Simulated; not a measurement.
# The (100) face of bcc V (8-atom slab): surface electronic structure, part 2 of 3

Aim: the bands that angle-resolved photoemission would see on the (100) face of bcc V (8-atom slab), and the vacuum level.

DFT, PBEsol, plane-wave PAW, scalar-relativistic; PAW set soft_1.

So far, work function, upper face (eV): step 2 (relaxation) 3.77.

### 3. Layer-resolved bands, DOS and potential

The main run: bands along the zone's path, each state's share in the top and middle regions, the DOS and the planar potential.

The input, input.yaml:

```yaml
crystal:
  lattice:
    - [3.0287, 0.0, 0.0]
    - [0.0, 3.0287, 0.0]
    - [0.0, 0.0, 24.60045]
  atoms:
    - { symbol: V, position: [1.0, 1.0, 0.6997644578], spin: 2.0 }
    - { symbol: V, position: [0.5, 0.5, 0.6495735113], spin: 2.0 }
    - { symbol: V, position: [1.0, 1.0, 0.5897688176], spin: 2.0 }
    - { symbol: V, position: [0.5, 0.5, 0.530778909], spin: 2.0 }
    - { symbol: V, position: [1.0, 1.0, 0.469221091], spin: 2.0 }
    - { symbol: V, position: [0.5, 0.5, 0.4102311824], spin: 2.0 }
    - { symbol: V, position: [1.0, 1.0, 0.3504264887], spin: 2.0 }
    - { symbol: V, position: [0.5, 0.5, 0.3002355422], spin: 2.0 }
magnetization:
  spin_polarized: true
kpoints:
  mp_grid: { grid: [12, 12, 1] }
scf:
  occupations: { method: fermi_dirac, width: 0.05 }
  n_extra_bands: 8
hamiltonian:
  xc: pbesol
  pseudopotentials: { kind: paw, paw: { folder: soft_1 }, xc_functional: pbe }
output:
  forces: true
  write_potential: true
  volumetric_format: []
  dos:
    projected: true
    de: 0.05
    e_range: [-30, 12]
    method: { smearing: { sigma: 0.15, scheme: gaussian } }
  eigenstates:
    kpoints:
      - [0.5, 0.5, 0.0]
      - [0.475, 0.475, 0.0]
      - [0.45, 0.45, 0.0]
      - [0.425, 0.425, 0.0]
      - [0.4, 0.4, 0.0]
      - [0.375, 0.375, 0.0]
      # [... 40 more points ...]
      - [0.5, 0.42857143, 0.0]
      - [0.5, 0.46428571, 0.0]
    e_range: [-8.0, 4.0]
    unfold:
      supercell_matrix: [[1, 0, 0], [0, 1, 0], [0, 0, 1]]
      layers:
        axis: 3
        edges: [0.137637, 0.380328, 0.419907, 0.580093, 0.619671, 0.862363]
```

On the command line:

```console
dft run input.yaml --threads 8 --pin off --max-ram 22528MiB --backend cpu --events-out ev --progress --plain --runs-dir out
```

Numbers of over 12 decimals in the logs are rounded to 6 here.

What it wrote:

```text
[...]
Crystal: 8 atoms, lattice volume = 225.661 Å³
Basis set: ecut = 420 eV, 4355 PW (Γ), exchange–correlation on 48×48×360 points (8 copies of the dense FFT grid, shifted against one another)
Bands: 60, of which v1, the nominal top of the filled ones, is band 52 counted from 1 (51 counted from 0)
Symmetry: 16 space group operations
[...]
k-points: 28 of 144
[...]
Starting moments: Σ|m| = 16 μB on 8 of 8 sites
[...]
SCF iter   1: F=—  HF=-23085.263077 eV  |F-HF|=—  |Δ(HF+E_count)|=         —  Δρ=1.13e-1 (↑1.13e-1 ↓7.56e-2)  dr2=7.75e1  dr2_m=1.63e1  M=1.600 μB ∫|m|=1.916 μB  β_m=0.30  ethr=3.10e-3  ⟨swp⟩=6.5  Hψ=16577  notcnv=0
[...]
SCF iter  19: F=-23079.226118 eV  HF=-23079.226118 eV  |F-HF|=3.31e-10  |Δ(HF+E_count)|=  3.89e-10  Δρ=2.19e-7 (↑2.19e-7 ↓1.64e-7)  dr2=6.28e-10  dr2_m=1.77e-11  M=0.000 μB ∫|m|=0.000 μB  ethr=1.00e-12  ⟨swp⟩=8.7  Hψ=22562  notcnv=0
SCF 1 converged in 19 iterations: F = -23079.226118 eV  dr2 = 6.28e-10
[...]
WARN: the starting moments were not kept: the SCF closed with an absolute magnetisation of 2.2e-5 μB, where they sum to 16 μB in size (8 sites). That is at most 0.1 of that sum. Measured as dr2_m measures the in/out step, that magnetisation stands 3.6e-11 eV from none, at or under the dr2_threshold of 1.0e-7 eV: it is no larger than a step whose dr2_m would equal this threshold. The system may hold no moment; this SC [...]
[...]
NSCF: frozen V_eff on 48 k-points
SCF converged after 19 iterations
Magnetization: 0.0000 μB (52.0000 up, 52.0000 down)
Absolute magnetization: 0.0000 μB (∫|ρ↑−ρ↓|, with the PAW one-centre terms)
[...]
Per-site moments (μB) at R_I (Å): [(-1.8322239050301887e-6, 1.019722), (-2.356289285254615e-6, 1.019722), (2.7143972160756695e-6, 1.067126), (1.9900716293456438e-6, 1.067126), (1.9900716292899065e-6, 1.067126), (2.714397216158848e-6, 1.067126), (-2.3562892853040283e-6, 1.019722), (-1.8322239051294546e-6, 1.019722)]
Free energy (F): -23079.226118 eV
[...]
Internal energy: -23079.138370 eV  (E = F + TS)
E sigma→0 (E₀):  -23079.182244 eV
Entropy (-TS):   -0.087747 eV (-10.968 meV/atom)
Fermi energy:    6.031625 eV
[...]
--- Forces (eV/Å), atoms counted from 1 ---
  atom   1  V     -0.00000000     0.00000000    -0.03077303
  atom   2  V      0.00000000     0.00000000     0.05663029
  atom   3  V      0.00000000     0.00000000    -0.01920358
  atom   4  V      0.00000000     0.00000000    -0.66841028
  atom   5  V      0.00000000     0.00000000     0.66841028
  atom   6  V      0.00000000     0.00000000     0.01920358
  atom   7  V      0.00000000     0.00000000    -0.05663029
  atom   8  V      0.00000000     0.00000000     0.03077303
  max |Σ_I F_I| component: 1.11e-16 eV/Å
--- Band table (eV; the first three rows and the last of 56) ---
  k-point 0 ↑: bands = [... 48 lower, 6.1599, 6.4059, 6.4059, 6.4097, 6.4097, 6.5412, 6.5412, 6.5658, ... 4 higher]
  k-point 1 ↑: bands = [... 48 lower, 6.0852, 6.1989, 6.2744, 6.3848, 6.4566, 6.4945, 6.6326, 6.6886, ... 4 higher]
  k-point 2 ↑: bands = [... 48 lower, 5.8064, 5.9911, 5.9944, 6.2358, 6.3811, 6.5184, 6.5312, 6.9329, ... 4 higher]
  k-point 27 ↓: bands = [... 48 lower, 5.2367, 5.2367, 5.5884, 5.5884, 6.5251, 6.5251, 7.5212, 7.5212, ... 4 higher]
```

The job ended after 29 s (8 threads of Intel Xeon at 2.70GHz, shared host; peak memory 1.4 GiB).

Reading the cycles: dr2 is the Hartree energy of the density residual (eV), the measure of convergence; HF is the Harris–Foulkes estimate of the energy, which meets the free energy F at convergence.

Numbers from this step:

| Quantity | Value |
| --- | --- |
| free energy | -23079.2261 eV |
| energy at zero smearing | -23079.1822 eV |
| smearing term TS | 0.08775 eV |
| Fermi energy | 6.032 eV |
| zero of energy | Fermi level |
| share of occupied states in no projected shell | 0.0282 of the occupied states in the window |
| DOS at the Fermi level | 10.56 states/eV/cell |
| work function, upper face | 3.765 eV |
| work function, lower face | 3.765 eV |

A(k,E), total, spin up over k along the path and E. Zero: Fermi level.

Values in eV⁻¹, 12 rows by 16 columns, each cell a mean:
```
 2.7  2.1  4.1  4.6  6.4  9.0 12.4 10.0  5.8  4.9  5.2  5.0  6.1  5.0  2.6  2.7
 3.5  4.6  4.5  6.0  6.9  6.6  5.0  6.4  7.5  6.6  5.8  5.4  4.9  5.8  5.6  3.5
11.6 11.4 10.6  7.2  4.6  2.1  1.5  1.7  3.6  6.2  7.1  7.9  7.1  6.9  9.3 11.5
 5.9  6.7  8.2  7.6  4.1  2.2  1.5  1.8  2.3  2.8  2.7  2.5  4.5  6.8  7.3  6.0
 3.1  3.5  3.5  4.2  5.7  5.2  4.7  4.8  5.3  4.7  3.9  3.4  4.4  5.8  3.7  3.1
 2.6  2.1  1.8  1.6  1.9  3.6  4.1  4.0  3.0  2.8  4.4  6.2  4.9  2.1  2.3  2.6
 0.3  0.3  0.9  1.5  1.3  0.9  1.1  1.0  1.2  1.8  2.1  0.9  0.5  0.3  0.3  0.3
 0.1  0.1  0.2  1.1  1.2  1.1  1.3  1.3  1.0  1.6  0.4  0.2  0.2  0.1  0.1  0.1
 0.1  0.1  0.1  0.3  1.3  1.2  0.7  0.9  1.4  0.6  0.1  0.1  0.1  0.1  0.1  0.1
 0.1  0.1  0.1  0.1  0.4  1.3  1.4  1.4  0.8  0.1  0.1  0.1  0.1  0.1  0.1  0.1
 0.0  0.0  0.0  0.1  0.1  0.3  0.8  0.5  0.1  0.1  0.1  0.1  0.0  0.0  0.0  0.0
 0.0  0.0  0.0  0.0  0.1  0.1  0.1  0.1  0.1  0.0  0.0  0.0  0.0  0.0  0.0  0.0
```
Columns: k along the path (Å⁻¹) from 0 to 3.54; rows upwards: E (eV) from -7.7 to 0.772.

A(k,E), total, spin dn over k along the path and E. Zero: Fermi level.

Values in eV⁻¹, 12 rows by 16 columns, each cell a mean:
```
 2.7  2.1  4.1  4.6  6.4  9.0 12.4 10.0  5.8  4.9  5.2  5.0  6.1  5.0  2.6  2.7
 3.5  4.6  4.5  6.0  6.9  6.6  5.0  6.4  7.5  6.6  5.8  5.4  4.9  5.8  5.6  3.5
11.6 11.4 10.6  7.2  4.6  2.1  1.5  1.7  3.6  6.2  7.1  7.9  7.1  6.9  9.3 11.5
 5.9  6.7  8.2  7.6  4.1  2.2  1.5  1.8  2.3  2.8  2.7  2.5  4.5  6.8  7.3  6.0
 3.1  3.5  3.5  4.2  5.7  5.2  4.7  4.8  5.3  4.7  3.9  3.4  4.4  5.8  3.7  3.1
 2.6  2.1  1.8  1.6  1.9  3.6  4.1  4.0  3.0  2.8  4.4  6.2  4.9  2.1  2.3  2.6
 0.3  0.3  0.9  1.5  1.3  0.9  1.1  1.0  1.2  1.8  2.1  0.9  0.5  0.3  0.3  0.3
 0.1  0.1  0.2  1.1  1.2  1.1  1.3  1.3  1.0  1.6  0.4  0.2  0.2  0.1  0.1  0.1
 0.1  0.1  0.1  0.3  1.3  1.2  0.7  0.9  1.4  0.6  0.1  0.1  0.1  0.1  0.1  0.1
 0.1  0.1  0.1  0.1  0.4  1.3  1.4  1.4  0.8  0.1  0.1  0.1  0.1  0.1  0.1  0.1
 0.0  0.0  0.0  0.1  0.1  0.3  0.8  0.5  0.1  0.1  0.1  0.1  0.0  0.0  0.0  0.0
 0.0  0.0  0.0  0.0  0.1  0.1  0.1  0.1  0.1  0.0  0.0  0.0  0.0  0.0  0.0  0.0
```
Columns: k along the path (Å⁻¹) from 0 to 3.54; rows upwards: E (eV) from -7.7 to 0.772.

A(k,E), top over k along the path and E. Zero: Fermi level.

Ten even steps from '_' (0.02 eV⁻¹) to '@' (7.69 eV⁻¹), each cell a mean:
```
......==++++++++****##%%@@%%##==--::::::------++**==--......
........::----==**####%%@@%%**==----::::::::::::----........
..........::::------++++==++**++==------====----::::--::....
====++++======----==--......::++****++==----::::::----++++==
%%%%##****++======..__________..--++++++****++--::--++**##%%
******####++==--......______......::--======++**##**********
----====++##**--::..________..................::==++++==----
......::----==++----::::::::::::::........::--==------::....
::::::::......::====----------------====----::::----::::::::
..........__....::::----------------::::::::--==--..........
__________..__..__....::::::::........::------..____________
____________..__..______..________........__________________
__________________..__________....__..______________________
______________..____..........____..________________________
________________..______________..__________________________
__________________..__________..____________________________
____________________..........______________________________
____________________________________________________________
____________________________________________________________
____________________________________________________________
____________________________________________________________
____________________________________________________________
```
Columns: k along the path (Å⁻¹) from 0 to 3.54; rows upwards: E (eV) from -7.7 to 0.772.

A(k,E), middle over k along the path and E. Zero: Fermi level.

Ten even steps from '_' (0.0 eV⁻¹) to '@' (9.3 eV⁻¹), each cell a mean:
```
::..______........::--**##**==----::::==========--..____..::
::--::______....--==**######++======++==----------::..::--::
....----::::--++**++==::::::======++++++++++====++====--....
======########**==::..______..::==--------------++%%##++====
**##%%%%@@%%++--::..__________..::----::--====++++==**####**
@@@@##**++**++--::..................::--------====++==**@@@@
==========--====--....______........::..____....::::========
......::----------==----------::::--::..______....----......
......::::::..::------::::----====--::::::....--++==::......
::--::....__......::::::::::::::....::::==******==--------::
..........____..__....................--====--..______......
________....____..______..________....::..__________________
__________....____..____________..__....____________________
____________..______....__....______..______________________
______________..__________________..________________________
________________..______________..__________________________
________________....__________....__________________________
__________________....______....____________________________
______________________......________________________________
____________________________________________________________
____________________________________________________________
____________________________________________________________
```
Columns: k along the path (Å⁻¹) from 0 to 3.54; rows upwards: E (eV) from -7.7 to 0.772.

Peaks of A(k,E) at the labelled points: for each region the eleven nearest the zero at most, each over 6 % of that point's highest, and the highest may be left out; weight and spread sum the levels within three half widths or 0.3 eV, so near peaks share levels. Peaks of the spectral function, the first 40 of 69 rows:

| point | weight on | E (eV) | A (1/eV) | weight near the peak | rms spread of levels (eV) |
| --- | --- | --- | --- | --- | --- |
| M | total | -3 | 9.572 | 4 | 0 |
| M | total | -2.48 | 10.07 | 4 | 0 |
| M | total | -1.62 | 13.76 | 16 | 0.188 |
| M | total | -1.18 | 33.59 | 24 | 0.179 |
| M | total | -0.46 | 12.45 | 8 | 0.176 |
| M | total | 0.5 | 9.563 | 4 | 0 |
| M | top | -3 | 1.494 | 0.559 | 0 |
| M | top | -2.48 | 2.868 | 1.197 | 0 |
| M | top | -1.64 | 3.68 | 2.278 | 0.195 |
| M | top | -1.14 | 7.136 | 6.028 | 0.178 |
| M | top | -0.92 | 7.302 | 6.028 | 0.178 |
| M | top | -0.48 | 3.243 | 4.132 | 0.187 |
| M | top | 0.5 | 1.744 | 0.663 | 0 |
| M | middle | -3 | 4.334 | 1.934 | 0 |
| M | middle | -2.48 | 1.731 | 0.512 | 0 |
| M | middle | -1.2 | 12.77 | 9.088 | 0.228 |
| M | middle | -0.46 | 4.349 | 2.455 | 0.169 |
| M | middle | 0.5 | 4.608 | 2.046 | 0 |
| Γ | total | -6.4 | 4.577 | 2 | 0 |
| Γ | total | -5.74 | 4.662 | 2 | 0 |
| Γ | total | -4.62 | 4.672 | 2 | 0 |
| Γ | total | -3.46 | 6.193 | 4 | 0.162 |
| Γ | total | -2.94 | 10.69 | 10 | 0.248 |
| Γ | total | -2.52 | 11.49 | 10 | 0.256 |
| Γ | total | -2.2 | 10.74 | 8 | 0.173 |
| Γ | total | -1.24 | 5.283 | 2 | 0 |
| Γ | total | 0.12 | 27 | 26 | 0.183 |
| Γ | total | 0.42 | 32.93 | 32 | 0.253 |
| Γ | top | -6.4 | 0.68 | 0.273 | 0 |
| Γ | top | -5.74 | 1.411 | 0.624 | 0 |
| Γ | top | -4.62 | 1.462 | 0.636 | 0 |
| Γ | top | -3.46 | 1.612 | 1.026 | 0.162 |
| Γ | top | -2.98 | 2.922 | 1.867 | 0.199 |
| Γ | top | -2.52 | 3.068 | 2.389 | 0.23 |
| Γ | top | -2.2 | 2.74 | 2.097 | 0.17 |
| Γ | top | -1.24 | 0.978 | 0.321 | 0 |
| Γ | top | 0.12 | 9.171 | 8.031 | 0.202 |
| Γ | top | 0.52 | 9.576 | 8.617 | 0.246 |
| Γ | middle | -6.4 | 2.247 | 1.028 | 0 |
| Γ | middle | -5.74 | 0.751 | 0.273 | 0 |

The DOS has structure finer than the step of the table below, so its rows give means over 0.25 eV, whole bins alone (the curve runs from -8.22 to 0.475 eV). Peaks (eV: height): total -2.325: 12.6, -1.325: 16.5, -0.725: 15.8; V 3d -2.325: 9.96, -1.325: 15.5, -0.725: 14.3; V 4s -5.225: 0.982, -4.225: 1.29, -2.425: 2.38, -0.325: 1.03; V 4p* -2.325: 0.352, -1.325: 0.592, -0.325: 0.807.

* holds the states left over by the projection beside any projected weight of its own. Table of DOS by E, zero at the Fermi level; means over each step; values in states/eV/cell:

| E (eV) | total | V 3d | V 4s | V 4p* |
| --- | --- | --- | --- | --- |
| -7.00 | 0 | 0 | 3.0e-6 | 0 |
| -6.75 | 0.00171 | 0 | 0.00170 | 1.1e-5 |
| -6.50 | 0.0801 | 1.1e-4 | 0.0793 | 7.1e-4 |
| -6.25 | 0.289 | 6.0e-4 | 0.285 | 0.00325 |
| -6.00 | 0.314 | 0.00185 | 0.306 | 0.00563 |
| -5.75 | 0.586 | 0.00595 | 0.567 | 0.0130 |
| -5.50 | 0.558 | 0.0102 | 0.533 | 0.0147 |
| -5.25 | 0.907 | 0.0260 | 0.852 | 0.0289 |
| -5.00 | 0.676 | 0.0264 | 0.627 | 0.0233 |
| -4.75 | 0.862 | 0.0542 | 0.775 | 0.0325 |
| -4.50 | 1.25 | 0.102 | 1.10 | 0.0493 |
| -4.25 | 1.47 | 0.161 | 1.25 | 0.0591 |
| -4.00 | 1.34 | 0.221 | 1.07 | 0.0529 |
| -3.75 | 1.87 | 0.413 | 1.38 | 0.0741 |
| -3.50 | 2.64 | 0.932 | 1.62 | 0.0918 |
| -3.25 | 4.40 | 2.28 | 2.00 | 0.116 |
| -3.00 | 6.60 | 4.45 | 2.01 | 0.142 |
| -2.75 | 8.11 | 6.06 | 1.87 | 0.180 |
| -2.50 | 10.8 | 8.35 | 2.16 | 0.279 |
| -2.25 | 11.5 | 9.29 | 1.87 | 0.326 |
| -2.00 | 7.86 | 6.65 | 0.954 | 0.257 |
| -1.75 | 7.51 | 6.63 | 0.609 | 0.270 |
| -1.50 | 11.5 | 10.7 | 0.381 | 0.433 |
| -1.25 | 15.5 | 14.6 | 0.401 | 0.546 |
| -1.00 | 13.5 | 12.6 | 0.376 | 0.507 |
| -0.75 | 15.1 | 13.8 | 0.628 | 0.729 |
| -0.50 | 14.6 | 12.9 | 0.917 | 0.748 |
| -0.25 | 14.1 | 12.3 | 1.02 | 0.766 |
| 0.00 | 10.5 | 8.92 | 0.921 | 0.663 |
| 0.25 | 9.41 | 8.21 | 0.604 | 0.601 |

This run's widths, added to any smearing of the DOS itself: Gaussian 0.45 eV, Lorentzian 0.1 eV. The intensity by binding energy, zero at the Fermi level; values in % of the maximum within 13 eV:

| binding energy (eV) | 21.2 eV | 60 eV | 100 eV | 1486.7 eV | 9251.7 eV |
| --- | --- | --- | --- | --- | --- |
| -1.0 | 1.13 | 1.12 | 1.12 | 1.22 | 0.800 |
| -0.5 | 3.53 | 3.47 | 3.49 | 3.78 | 2.43 |
| 0.0 | 43.5 | 42.6 | 42.9 | 46.6 | 29.6 |
| 0.5 | 95.0 | 93.7 | 94.2 | 98.0 | 51.6 |
| 1.0 | 99.6 | 99.2 | 99.3 | 97.2 | 35.2 |
| 1.5 | 80.7 | 81.2 | 81.1 | 79.9 | 33.4 |
| 2.0 | 57.9 | 57.2 | 57.5 | 66.7 | 59.8 |
| 2.5 | 59.9 | 59.1 | 59.5 | 78.7 | 99.6 |
| 3.0 | 33.8 | 32.8 | 33.3 | 54.8 | 96.1 |
| 3.5 | 10.8 | 10.4 | 10.6 | 30.1 | 79.2 |
| 4.0 | 3.35 | 3.22 | 3.33 | 17.9 | 57.7 |
| 4.5 | 1.70 | 1.63 | 1.71 | 14.5 | 49.9 |
| 5.0 | 0.882 | 0.841 | 0.898 | 9.94 | 35.3 |
| 5.5 | 0.566 | 0.537 | 0.582 | 8.03 | 29.1 |
| 6.0 | 0.347 | 0.328 | 0.355 | 4.86 | 17.6 |
| 6.5 | 0.211 | 0.203 | 0.213 | 1.75 | 6.06 |
| 7.0 | 0.144 | 0.142 | 0.144 | 0.351 | 0.863 |
| 7.5 | 0.118 | 0.116 | 0.117 | 0.220 | 0.445 |
| 8.0 | 0.0987 | 0.0974 | 0.0982 | 0.168 | 0.311 |

Maxima picked by a test of local sharpness, so broad peaks and shoulders can be missing; peaks within 0.45 eV of a curve's cut are left out. Valence peaks, by row:

| photon energy (eV) | binding energy (eV) | height (% of the maximum within 13 eV) | main shell | its share (%) |
| --- | --- | --- | --- | --- |
| 21.2 | 2.3 | 64 | V 3d | 99.1 |
| 21.2 | 1.15 | 100 | V 3d | 99.76 |
| 60 | 2.3 | 63.12 | V 3d | 99.2 |
| 60 | 1.15 | 100 | V 3d | 99.84 |
| 100 | 2.3 | 63.53 | V 3d | 99 |
| 100 | 1.15 | 100 | V 3d | 99.78 |
| 1487 | 2.4 | 81.12 | V 3d | 69.66 |
| 1487 | 0.65 | 100 | V 3d | 88.81 |
| 9252 | 2.5 | 100 | V 4s | 92.71 |
| 9252 | 0.4 | 52.89 | V 4s | 77.52 |

[end of part 2 of 3]

[Logs are printed without paths, hosts, clocks, repeated set-up lines and the standing remarks that a program may print on its own settings, such as how far it seeks lower states.]

[Hosts, paths, dates, database ids (printed as entryN), source tags and the programs' standing remarks are cut or masked in the printed files.]

[Maps of the electrostatic potential energy from the program leave out the sawtooth potential of an applied field or a dipole correction, so their vacuum need not be flat; work functions include it.]
